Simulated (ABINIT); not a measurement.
# MoS2 (P6_3/mmc): a self-consistent loop beyond G0W0, cycle by cycle, part 3 of 3

How far does self-consistency move the gap of MoS2 (P6_3/mmc)?

ABINIT 10.8.3; LDA and many-body steps on it, plane waves. Known limits of the many-body steps: not at the basis limit; no spin-orbit coupling; coarse k mesh.

So far. Step 8 (evGW0, cycle 4): Against the cycle before, the gap moves by −0.005 eV. Step 11 (evGW, cycle 1): Against G0W0 in ABINIT (3×3×1 mesh, 349 bands, screening to 179.6 eV, Godby-Needs plasmon pole), the gap moves by +0.150 eV.

The database entry behind the starting cell differs from later determinations by our own check (about 0.3 % long), so it need not match the best structure at ambient conditions.

### Step 13. Screening, 3×3×1 mesh, 349 bands, screening to 179.6 eV

This step: RPA screening on LDA from quasiparticle energies, plane waves, norm-conserving pseudopotentials.

run.abi

```
acell 3*1.0 Angstrom
rprim 
  3.169000000004 -0.000000000001 0.000000000000
  -1.584500000001 2.744434504597 0.000000000000
  0.000000000000 0.000000000000 12.324000000000
ntypat 2
znucl 42 16
natom 6
typat 1 1 2 2 2 2
xred 
  0.333333333333 0.666666666667 0.250000000000
  0.666666666667 0.333333333333 0.750000000000
  0.333333333333 0.666666666667 0.623000000000
  0.666666666667 0.333333333333 0.123000000000
  0.333333333333 0.666666666667 0.877000000000
  0.666666666667 0.333333333333 0.377000000000
pp_dirpath "pseudos"
pseudos "Mo.upf, S.upf"
ecut 36
ngkpt 3 3 1
nshiftk 1
shiftk 0 0 0
kptopt 1
chksymbreak 0
istwfk *1
occopt 1
irdwfk 1
optdriver 3
nband 349
ecuteps 6.6
inclvkb 2
awtr 1
symchi 1
irdqps 1
gwcalctyp 10
nqptdm 2
qptdm 
  0.3333333333 0.0000000000 0.0000000000
  0.3333333333 0.3333333333 0.0000000000
indata_prefix "in"
outdata_prefix "out"
tmpdata_prefix "tmp"
```

mrgscr.stdin

```
2
merged
q0_SCR
out_SCR
1
```

The run is started by

```
> OMP_NUM_THREADS=1 mpirun -n 4 abinit run.abi > log; mrgscr < mrgscr.stdin
```

Numbers of over 12 decimals in the logs are rounded to 6 here.

What it wrote:

```text
.Version 10.8.3 of ABINIT. v10.8.2 released Aug 2026.

 Symmetries : space group P6_3/m m c (#194); Bravais hP (primitive hexag.)
[... echo of the input left out ...]
== DATASET  1 ==================================================================
-   mpi_nproc: 4, omp_nthreads: 1 (-1 if OMP is not activated)

--- !DatasetInfo
iteration_state: {dtset: 1, }
dimensions: {natom: 6, nkpt: 3, mband: 349, nsppol: 1, nspinor: 1, nspden: 1, mpw: 7476, }
cutoff_energies: {ecut:  36.0, pawecutdg:  -1.0, }
[...]
q-point number  2        q = ( 0.333333, 0.333333, 0.000000) [r.l.u.]
--------------------------------------------------------------------------------
[... chi0 elements left out ...]
  Average fulfillment of the sum rule on Im[epsilon] for q-point    3 :     86.87  [%]

== END DATASET(S) ==============================================================
================================================================================

 -outvars: echo values of variables after computation  --------
           etotal      0.0000000000E+00
            nband         349
             nkpt           3
          spgroup         194
 [... the other variables as echoed above ...]

 Calculation completed.
```

The job ended after 36 s (4 MPI ranks of Arm Neoverse V1, shared host; peak memory 1.2 GiB; 2.4 min of CPU time).

Numbers from this step:

- plasma frequency: 25.86 eV
- plane waves in the screening matrix: 585

This screening reads the quasiparticle levels of the cycle before.

### Step 14. evGW, cycle 2

This step: evGW on LDA, plane waves, norm-conserving pseudopotentials.

Edit run.abi of step 13 so:

```diff
@@ -27,14 +27,20 @@
 irdwfk 1
-optdriver 3
+optdriver 4
 nband 349
-ecuteps 6.6
-inclvkb 2
-awtr 1
-symchi 1
-irdqps 1
 gwcalctyp 10
-nqptdm 2
-qptdm 
+ecutsigx 36
+symsigma 1
+nkptgw 3
+kptgw 
+  0.0000000000 0.0000000000 0.0000000000
   0.3333333333 0.0000000000 0.0000000000
   0.3333333333 0.3333333333 0.0000000000
+bdgw 
+  13 32
+  13 32
+  13 32
+ecuteps 6.6
+irdscr 1
+ppmodel 1
+irdqps 1
 indata_prefix "in"
```

The run is started by

```
> OMP_NUM_THREADS=1 mpirun -n 4 abinit run.abi > log
```

What it wrote:

```text
.Version 10.8.3 of ABINIT. v10.8.2 released Aug 2026.

 Symmetries : space group P6_3/m m c (#194); Bravais hP (primitive hexag.)
[... echo of the input left out ...]
== DATASET  1 ==================================================================
-   mpi_nproc: 4, omp_nthreads: 1 (-1 if OMP is not activated)

--- !DatasetInfo
iteration_state: {dtset: 1, }
dimensions: {natom: 6, nkpt: 3, mband: 349, nsppol: 1, nspinor: 1, nspden: 1, mpw: 7476, }
cutoff_energies: {ecut:  36.0, pawecutdg:  -1.0, }
[...]
Convergence of QP corrections
 >>>>> For spin  1 <<<<<
.  kptgw no:  1; Maximum DeltaE = ( -13.693   0.000) for band index:  1
.  kptgw no:  2; Maximum DeltaE = (  -0.002   0.000) for band index:  2
.  kptgw no:  3; Maximum DeltaE = (  -0.002   0.000) for band index:  3

== END DATASET(S) ==============================================================
================================================================================

 -outvars: echo values of variables after computation  --------
           etotal      0.0000000000E+00
            nband         349
             nkpt           3
          spgroup         194
 [... the other variables as echoed above ...]

 Calculation completed.
```

Elapsed: 6.1 min, on 4 MPI ranks; peak memory 1.6 GiB; 25 min of CPU time.

This step gave:

```yaml
quasiparticle_gap_on_the_points_computed: 1.847 eV
gap_of_the_density_functional_on_the_mesh: 1.022 eV
k_of_the_valence_top: 0, 0, 0
k_of_the_conduction_bottom: 0.3333, 0.3333, 0
least_direct_quasiparticle_gap_on_the_computed_points: 2.386 eV
```

Against the cycle before, the gap moves by −0.002 eV.

### Step 15. The runs together

Times are wall times on 4 MPI ranks of Arm Neoverse V1, shared host, good to a factor of about two. A run's time includes the screening step that it read.

| run | mesh | bands | screening cutoff (eV) | DFT gap (eV) | gap on the mesh (eV) | direct (eV) | ε∞ used | time |
| --- | --- | --- | --- | --- | --- | --- | --- | --- |
| G0W0 | 3×3×1 | 349 | 179.6 | 1.022 | 1.699 | 2.241 | 17.38 | 2.2 min |
| evGW0, cycle 1 | 3×3×1 | 349 | 179.6 | 1.022 | 1.905 | 2.422 | 17.38 | 7.5 min |
| evGW0, cycle 2 | 3×3×1 | 349 | 179.6 | 1.022 | 1.757 | 2.295 | 17.38 | 7.6 min |
| evGW0, cycle 3 | 3×3×1 | 349 | 179.6 | 1.022 | 1.782 | 2.316 | 17.38 | 7.6 min |
| evGW0, cycle 4 | 3×3×1 | 349 | 179.6 | 1.022 | 1.777 | 2.312 | 17.38 | 7.5 min |
| evGW, cycle 1 | 3×3×1 | 349 | 179.6 | 1.022 | 1.849 | 2.388 | 14.77 | 7.7 min |
| evGW, cycle 2 | 3×3×1 | 349 | 179.6 | 1.022 | 1.847 | 2.386 | 14.48 | 7.6 min |

### Step 16. Results

```yaml
g0w0: 1.699 eV
evgw0_cycle_1: 1.905 eV
evgw0_cycle_2: 1.757 eV
evgw0_cycle_3: 1.782 eV
evgw0_cycle_4: 1.777 eV
evgw_cycle_1: 1.849 eV
evgw_cycle_2: 1.847 eV
known_limits: not at the basis limit; no spin-orbit coupling; coarse k mesh
```

**Reading.** Only the bands that the input lists are updated; the others, empty or deep, keep the functional's energies or take a rigid shift. The evGW loop starts from the last levels of evGW0, so its cycles and time come on top of those. evGW0 ends at 1.78 eV, +0.08 eV from G0W0, after 4 cycles that took 25 min beside the first screening; the last moved the gap by 0.005 eV. evGW ends at 1.85 eV, +0.15 eV from G0W0, after 2 cycles that took 15 min beside the first screening; the last moved the gap by 0.002 eV. The first cycle of evGW0 takes the full correction, without the factor Z, so it overshoots the one-shot value. Bands and cutoff are finite, so the gap is not at the basis limit. The miss can reach some tenths of an eV and take either sign; the mesh is an error of its own. In the G0W0 runs levels were corrected at 2 k points alone, so a gap called «on the mesh» is the least over those, and an edge elsewhere would be missed. A denser mesh or path gives a starting gap of 0.82 eV: the GW mesh misses a band edge, so its gaps are not the fundamental one. The 3×3×1 mesh is coarse for this cell, which bears on the long-range parts of exchange and screening. In the updated screening the q = 0 part is built from Kohn-Sham bands under a rigid shift, the other q from the quasiparticle levels. The many-body steps are scalar-relativistic: spin-orbit coupling is not in them.

[Paths, hosts, dates, memory and timing lines, banners, echoed tables and standing remarks are left out of the program output.]

[Logs are printed without paths, hosts, clocks, repeated set-up lines and the standing remarks that a program may print on its own settings, such as how far it seeks lower states.]

[Runs of the session that timed out or met a known fault of the program may be left out.]

[Hosts, paths, dates, database ids (printed as entryN), source tags and the programs' standing remarks are cut or masked in the printed files.]

[G0W0 gaps are taken among the corrected bands and points alone; a level outside them can change the order at an edge.]

[Where the unnamed code stands beside ABINIT at settings called matched, ABINIT's density can come from a denser mesh and the files from another edition; pairs whose starting gaps differed by over 0.03 eV were left out, so agreement reads better than it is.]
